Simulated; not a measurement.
# The interstitial Mg_i (void) in LiF (Fm-3m) at charge 0, part 2 of 2

Aim: the structure, spin and electronic states of Mg_i (void) in LiF (Fm-3m) with charge 0. The model is a cell of 54 host atoms with 1 Mg put in.

Plane-wave PAW DFT, PBEsol; relaxation and single points of a defect supercell.

So far: The structure; Relaxation, PBEsol.

## (3) Single point on the relaxed structure

Level of this step: plane-wave PAW DFT, PBEsol; single point of a neutral defect supercell on the structure relaxed with PBEsol; PAW set soft_1.

Defect states can disperse in a cell of this size, so the energy is taken again at a 2×2×2 shifted mesh, on the relaxed structure. This run also reports how far each state near the gap is spread.

The sampling is now a 2×2×2 shifted mesh.

q0.point/input.yaml reads:

```yaml
crystal:
  checkpoint: "../q0.relax.run"
  host: checkpoint
basis:
  ecutwfc: 420
  xc_grid: 2
hamiltonian:
  xc: pbesol
  pseudopotentials: { kind: paw, paw: { folder: soft_1 }, xc_functional: pbe }
kpoints:
  mp_grid: { grid: [2, 2, 2], shift: [0.5, 0.5, 0.5] }
scf:
  occupations: { method: fermi_dirac, width: 0.01 }
  max_iter: 60
output:
  forces: true
  eigenvalues: true
  charged_corrections:
    epsilon: 2.09
    static_epsilon: 9.46
    defect_position: [0.083333, 0.75, 0.75]
  eigenstates: { localisation: true }
  populations: true
  band_densities: [{ bands: [v1, v1] }, { bands: [c1, c1] }]
  write_density: true
  write_potential: true
  volumetric_format: npy
  elf: true
checkpoint:
  read: "../q0.relax.run"
  write: "../q0.point.run"
  compress: false
  write_wavefunctions: false
  write_every: 100000
```

The run is started by

```sh
dft run input.yaml --threads 4 --pin off --max-ram 7536MiB --backend cpu --events-out ev --progress --plain --runs-dir out
```

Numbers of over 12 decimals in the logs are rounded to 6 here.

Output:

```text
[...]
crystal.checkpoint: the structure is that of <dir>, a `relax` run, at its step 19: its result, under pbesol at a charge of 0 e; 55 atoms read, 0 with a starting moment; crystal.structure_sha256 for this input is
[...]
Crystal: 55 atoms, lattice volume = 434.138 Å³
Basis set: ecut = 420 eV, 8441 PW (Γ), exchange–correlation on 120×120×120 points (8 copies of the dense FFT grid, shifted against one another)
Bands: 195, of which v1, the nominal top of the filled ones, is band 140 counted from 1 (139 counted from 0)
Symmetry: 1 space group operations
[...]
k-points: 4 of 8 (time reversal used)
[...]
Stability of the state it starts from, as read at its close in the unpolarized treatment: not read negative (Ritz values of 1 − χ₀K, real part plus size of imaginary part, from 1.1 to 1.7, by its mixing steps under no symmetry)
[...]
iter 1 solved again at ethr=2.35e-6 eV; its pass at ethr=3.10e-3 eV (dr2=6.58e-3 eV) is discarded
[...]
SCF iter   7: F=-29081.315656 eV  HF=-29081.315656 eV  |F-HF|=2.00e-9  |Δ(HF+E_count)|=   2.37e-8  Δρ=1.40e-6  dr2=1.05e-8  ethr=3.57e-11  ⟨swp⟩=15.0  Hψ=5882  notcnv=0
SCF 1 converged in 7 iterations: F = -29081.315656 eV  dr2 = 1.05e-8
[...]
SCF converged after 7 iterations
Free energy (F): -29081.315656 eV
[...]
Internal energy: -29081.315656 eV  (E = F + TS)
E sigma→0 (E₀):  -29081.315656 eV
Fermi energy:    9.780676 eV
[...]
--- Forces (eV/Å), atoms counted from 1 ---
  atom   1  Li     0.01426835     0.00030338     0.00050818
  atom   2  F      0.00268857     0.00277940     0.00318931
  atom   3  Li     0.00636017     0.02360656    -0.02736527
  [... 1 atom left out ...]
  atom   5  Li    -0.00527842    -0.00741052    -0.00641016
  [... 6 atoms left out ...]
  atom  12  F     -0.00360577     0.05598155    -0.00796682
  atom  13  Li    -0.00531304    -0.00658172    -0.00768824
  [... 2 atoms left out ...]
  atom  16  F     -0.00385317    -0.00788594     0.05557274
  [... 1 atom left out ...]
  atom  18  F      0.01568025     0.01734910     0.01674072
  [... 14 atoms left out ...]
  atom  33  Li     0.02420757     0.00919462    -0.02545713
  [... 1 atom left out ...]
  atom  35  Li    -0.00475966    -0.00642182    -0.00607023
  [... 18 atoms left out ...]
  atom  54  F      0.06027782    -0.00130726    -0.00094089
  atom  55  Mg    -0.02560815    -0.02731639    -0.02714651
  max |Σ_I F_I| component: 6.13e-5 eV/Å
--- Band table (eV) ---
[...]
[... further k-points left out ...]
--- Löwdin populations: 55 sites ---
  site symbol       q [e]
     0     Li      2.2212
     1      F      7.7225
     2     Li      2.2614
  [... 1 atom left out ...]
     4     Li      2.2398
  [... 6 atoms left out ...]
    11      F      7.7454
    12     Li      2.2398
  [... 2 atoms left out ...]
    15      F      7.7454
  [... 1 atom left out ...]
    17      F      7.7214
  [... 14 atoms left out ...]
    32     Li      2.2608
  [... 1 atom left out ...]
    34     Li      2.2396
  [... 18 atoms left out ...]
    53      F      7.7454
    54     Mg      9.1208
  spilling = 0.006341 (of n_electrons = 280.000000)
--- Band densities, each state counted as filled ---
  window                                       electrons  max residual (eV)  cut levels
  bands: [v1, v1]                               2.000000             2.1e-9           0
  bands: [c1, c1]                               2.000000             1.7e-4           0
```

Wall time 21 s (4 threads of Arm Neoverse V2, shared host); peak memory 1.8 GiB.

Under PBEsol at a 2×2×2 shifted mesh the largest force component on this structure is 0.07 eV/Å.

From eigenstates.tsv, first k-point; energies on the run's zero. The participation number counts the atoms that a state is spread over, of 55; bands count from 0.

```csv
spin,band,energy (eV),occupation,participation,largest share on,share
both,134,1.335,2.00,14.4,F10,0.15
both,135,1.337,2.00,14.3,F52,0.14
both,136,1.379,2.00,12.5,F10,0.15
both,137,1.397,2.00,16.4,F10,0.15
both,138,1.399,2.00,14.3,F52,0.15
both,139,8.604,2.00,8.9,Mg55,0.29
both,140,11.072,0.00,49.5,F20,0.04
both,141,11.106,0.00,17.6,Mg55,0.15
both,142,11.115,0.00,17.7,Mg55,0.15
both,143,11.696,0.00,41.9,Mg55,0.07
both,144,12.016,0.00,41.5,F46,0.07
```

Under PBEsol at the first k-point of a 2×2×2 shifted mesh, the highest filled state is spread over 9 of 55 atoms, and the lowest empty one, 2.47 eV above it, is spread over 50 of 55 atoms.

Valence electrons by atom (Löwdin), nearest atoms first, with the excess over far atoms of the same element, which can also hold differences between inequivalent host sites (the log counts sites from 0):

```csv
atom,distance from the centre (Å),electrons,excess
Mg55,1.07,9.121,-
F16,1.77,7.745,0.022
F12,1.79,7.745,0.022
F54,1.79,7.745,0.022
F18,1.85,7.721,-0.002
Li35,1.91,2.240,0.017
Li5,1.91,2.240,0.017
Li13,1.92,2.240,0.017
```

Smooth density of the highest filled band in the ab plane at fractional z = 0.750, through the centre, with atoms of Li and Mg within 0.45 Å of it.

Values in Å⁻³, 13 rows by 16 columns, each cell a mean:
```
0.00 0.00 0.00 0.00 0.00 0.00 0.00 0.00 0.00 0.00 0.00 0.00 0.00 0.00 0.00 0.00
0.01 0.00 0.00 0.00 0.00 0.00 0.00 0.00 0.00 0.00 0.00 0.01 0.01 0.01 0.00 0.00
0.01 0.01 0.00 0.00 0.00 0.00 0.00 0.00 0.00 0.00 0.00 0.02 0.04 0.04 0.02 0.01
0.03 0.02 0.01 0.00 0.00 0.00 0.00 0.00 0.00 0.00 0.00 0.01 0.04 0.08 0.08 0.04
0.05 0.02 0.01 0.00 0.00 0.00 0.00 0.00 0.00 0.00 0.00 0.00 0.01 0.05 0.10 0.10
0.10 0.05 0.01 0.00 0.00 0.00 0.00 0.00 0.00 0.00 0.00 0.00 0.00 0.01 0.03 0.10
0.07 0.07 0.03 0.01 0.00 0.00 0.00 0.00 0.00 0.00 0.00 0.00 0.00 0.01 0.00 0.02
0.02 0.03 0.03 0.01 0.00 0.00 0.00 0.00 0.00 0.00 0.00 0.00 0.00 0.00 0.00 0.00
0.00 0.01 0.01 0.01 0.00 0.00 0.00 0.00 0.00 0.00 0.00 0.00 0.00 0.00 0.00 0.00
0.00 0.00 0.00 0.00 0.00 0.00 0.00 0.00 0.00 0.00 0.00 0.00 0.00 0.00 0.00 0.00
0.00 0.00 0.00 0.00 0.00 0.00 0.00 0.00 0.00 0.00 0.00 0.00 0.00 0.00 0.00 0.00
0.00 0.00 0.00 0.00 0.00 0.00 0.00 0.00 0.00 0.00 0.00 0.00 0.00 0.00 0.00 0.00
0.00 0.00 0.00 0.00 0.00 0.00 0.00 0.00 0.00 0.00 0.00 0.00 0.00 0.00 0.00 0.00
```
Columns run along a (8.5 Å), rows up along b (8.5 Å). Atoms in or near the plane, at fractional coordinates: Li at (0.02, 0.29), Li at (0.63, 0.68), Mg at (0.03, 0.70).

Smooth density of the lowest empty band in the ab plane at fractional z = 0.750, through the centre, with atoms of Li and Mg within 0.45 Å of it.

Ten steps, logarithmic in the rise over the least value, from '0' (0.03 × 1e-2 Å⁻³) to '9' (2.88 × 1e-2 Å⁻³), each cell a mean:
```
333333344443344566544444
432100234431114677642344
543110134431223688864234
554311034542222689986444
455431134554212689998754
445543334555323689999865
754554334555423578999986
075455434444433567899997
665445444333333456778998
986543444321023444445789
998742345430002444322479
999864345542100345433258
999986445554211345543247
899998655655433345554346
789998766655543445555456
678888765555544444444445
556666654443344434333444
333323444431023433300233
322121244431102444300023
443223034442210355421003
455421134554211355542013
455543344555433455554323
455554445555444456555433
444444445544444456555544
```
Columns run along a (8.5 Å), rows up along b (8.5 Å). Atoms in or near the plane, at fractional coordinates: Li at (0.02, 0.29), Li at (0.63, 0.68), Mg at (0.03, 0.70).

Valence density in the ab plane at fractional z = 0.750, through the centre, with atoms of Li and Mg within 0.45 Å of it. It is the smooth field of the valence electrons, not physical close to the nuclei.

Ten steps, logarithmic in the rise over the least value, from '0' (0 e/Å³) to '9' (10 e/Å³), each cell a mean:
```
211221132122211220122212
012443211124432110134321
002455310024553100124431
101355420013554200013332
100134421001343200001222
410012210000122100001125
962000110000023100001137
984110011001125410001127
785221123122224421111113
232233211124432111232111
111234321124653101354311
111134421013554201355421
000012321002344200145431
000001110000122100023321
000000000000001100001111
100000121000001310000012
421221122112211321122114
532343211124432111244324
322455310024653100245532
001355420013564200135642
100134421001344200013442
000012220000122100001222
000000110000001100000111
100100121000001200011013
```
Columns run along a (8.5 Å), rows up along b (8.5 Å). Atoms in or near the plane, at fractional coordinates: Li at (0.02, 0.29), Li at (0.63, 0.68), Mg at (0.03, 0.70).

From the caveats of place-levels on the PBEsol run of this state at a 2×2×2 shifted mesh, each cut to its opening words:

- charge 0: its alignment with the host at atomic sites is doubtful: the mean over the far sites moves by -0.1303 eV from their farther parts to their nearer, more than [...]

## (4) What came out

- charge: 0
- total moment: none, the run has no spin polarisation
- energy gained in the first finished relaxation of this state as set up: 9.89 eV, from the start as set up
- largest displacement from the places given at the start: 1.59 Å
- neighbours of Mg55: F 1.95, F 1.95, F 1.95, Li 2.26, Li 2.53, Li 2.53, Li 2.53 Å
- highest filled state at the first k-point: spread over 9 of 55 atoms
- lowest empty state at the first k-point: 2.47 eV above it, spread over 50 of 55 atoms

What this shows: At charge 0 the cell relaxes by 9.89 eV from its start (a figure that depends in part on that start) in its first finished relaxation; after the last one (PBEsol) atoms stand up to 1.59 Å from the places given at the start; at the first k-point the highest filled state is spread over 9 of 55 atoms and the lowest empty one lies 2.47 eV above it. place-levels (PBEsol) holds charge 0 at 0 μB, and puts (+1/0) at 7.48 eV above the valence top, with a gap of 9.06 eV. The energy fell by 9.887 eV from the randomly displaced start; against the sites as typed, Li17 ends farthest off, by 1.59 Å, once the mean shift is taken out. Mg55 ends 1.07 Å from where it was put, so the defect's name tells the start alone. What this leaves open: the images are only 8.5 Å apart; PBEsol makes the gap too small and tends to spread out bound carriers.

[Logs are printed without paths, hosts, clocks, repeated set-up lines and the standing remarks that a program may print on its own settings, such as how far it seeks lower states.]

[Hosts, paths, dates, database ids (printed as entryN), source tags and the programs' standing remarks are cut or masked in the printed files.]

[A defect's name tells the site on which it was built; relaxed atoms can leave that site.]

[For some hosts the program warned that the k-mesh of the response run may be too coarse for force constants and the static dielectric constant; such warnings are not shown here.]
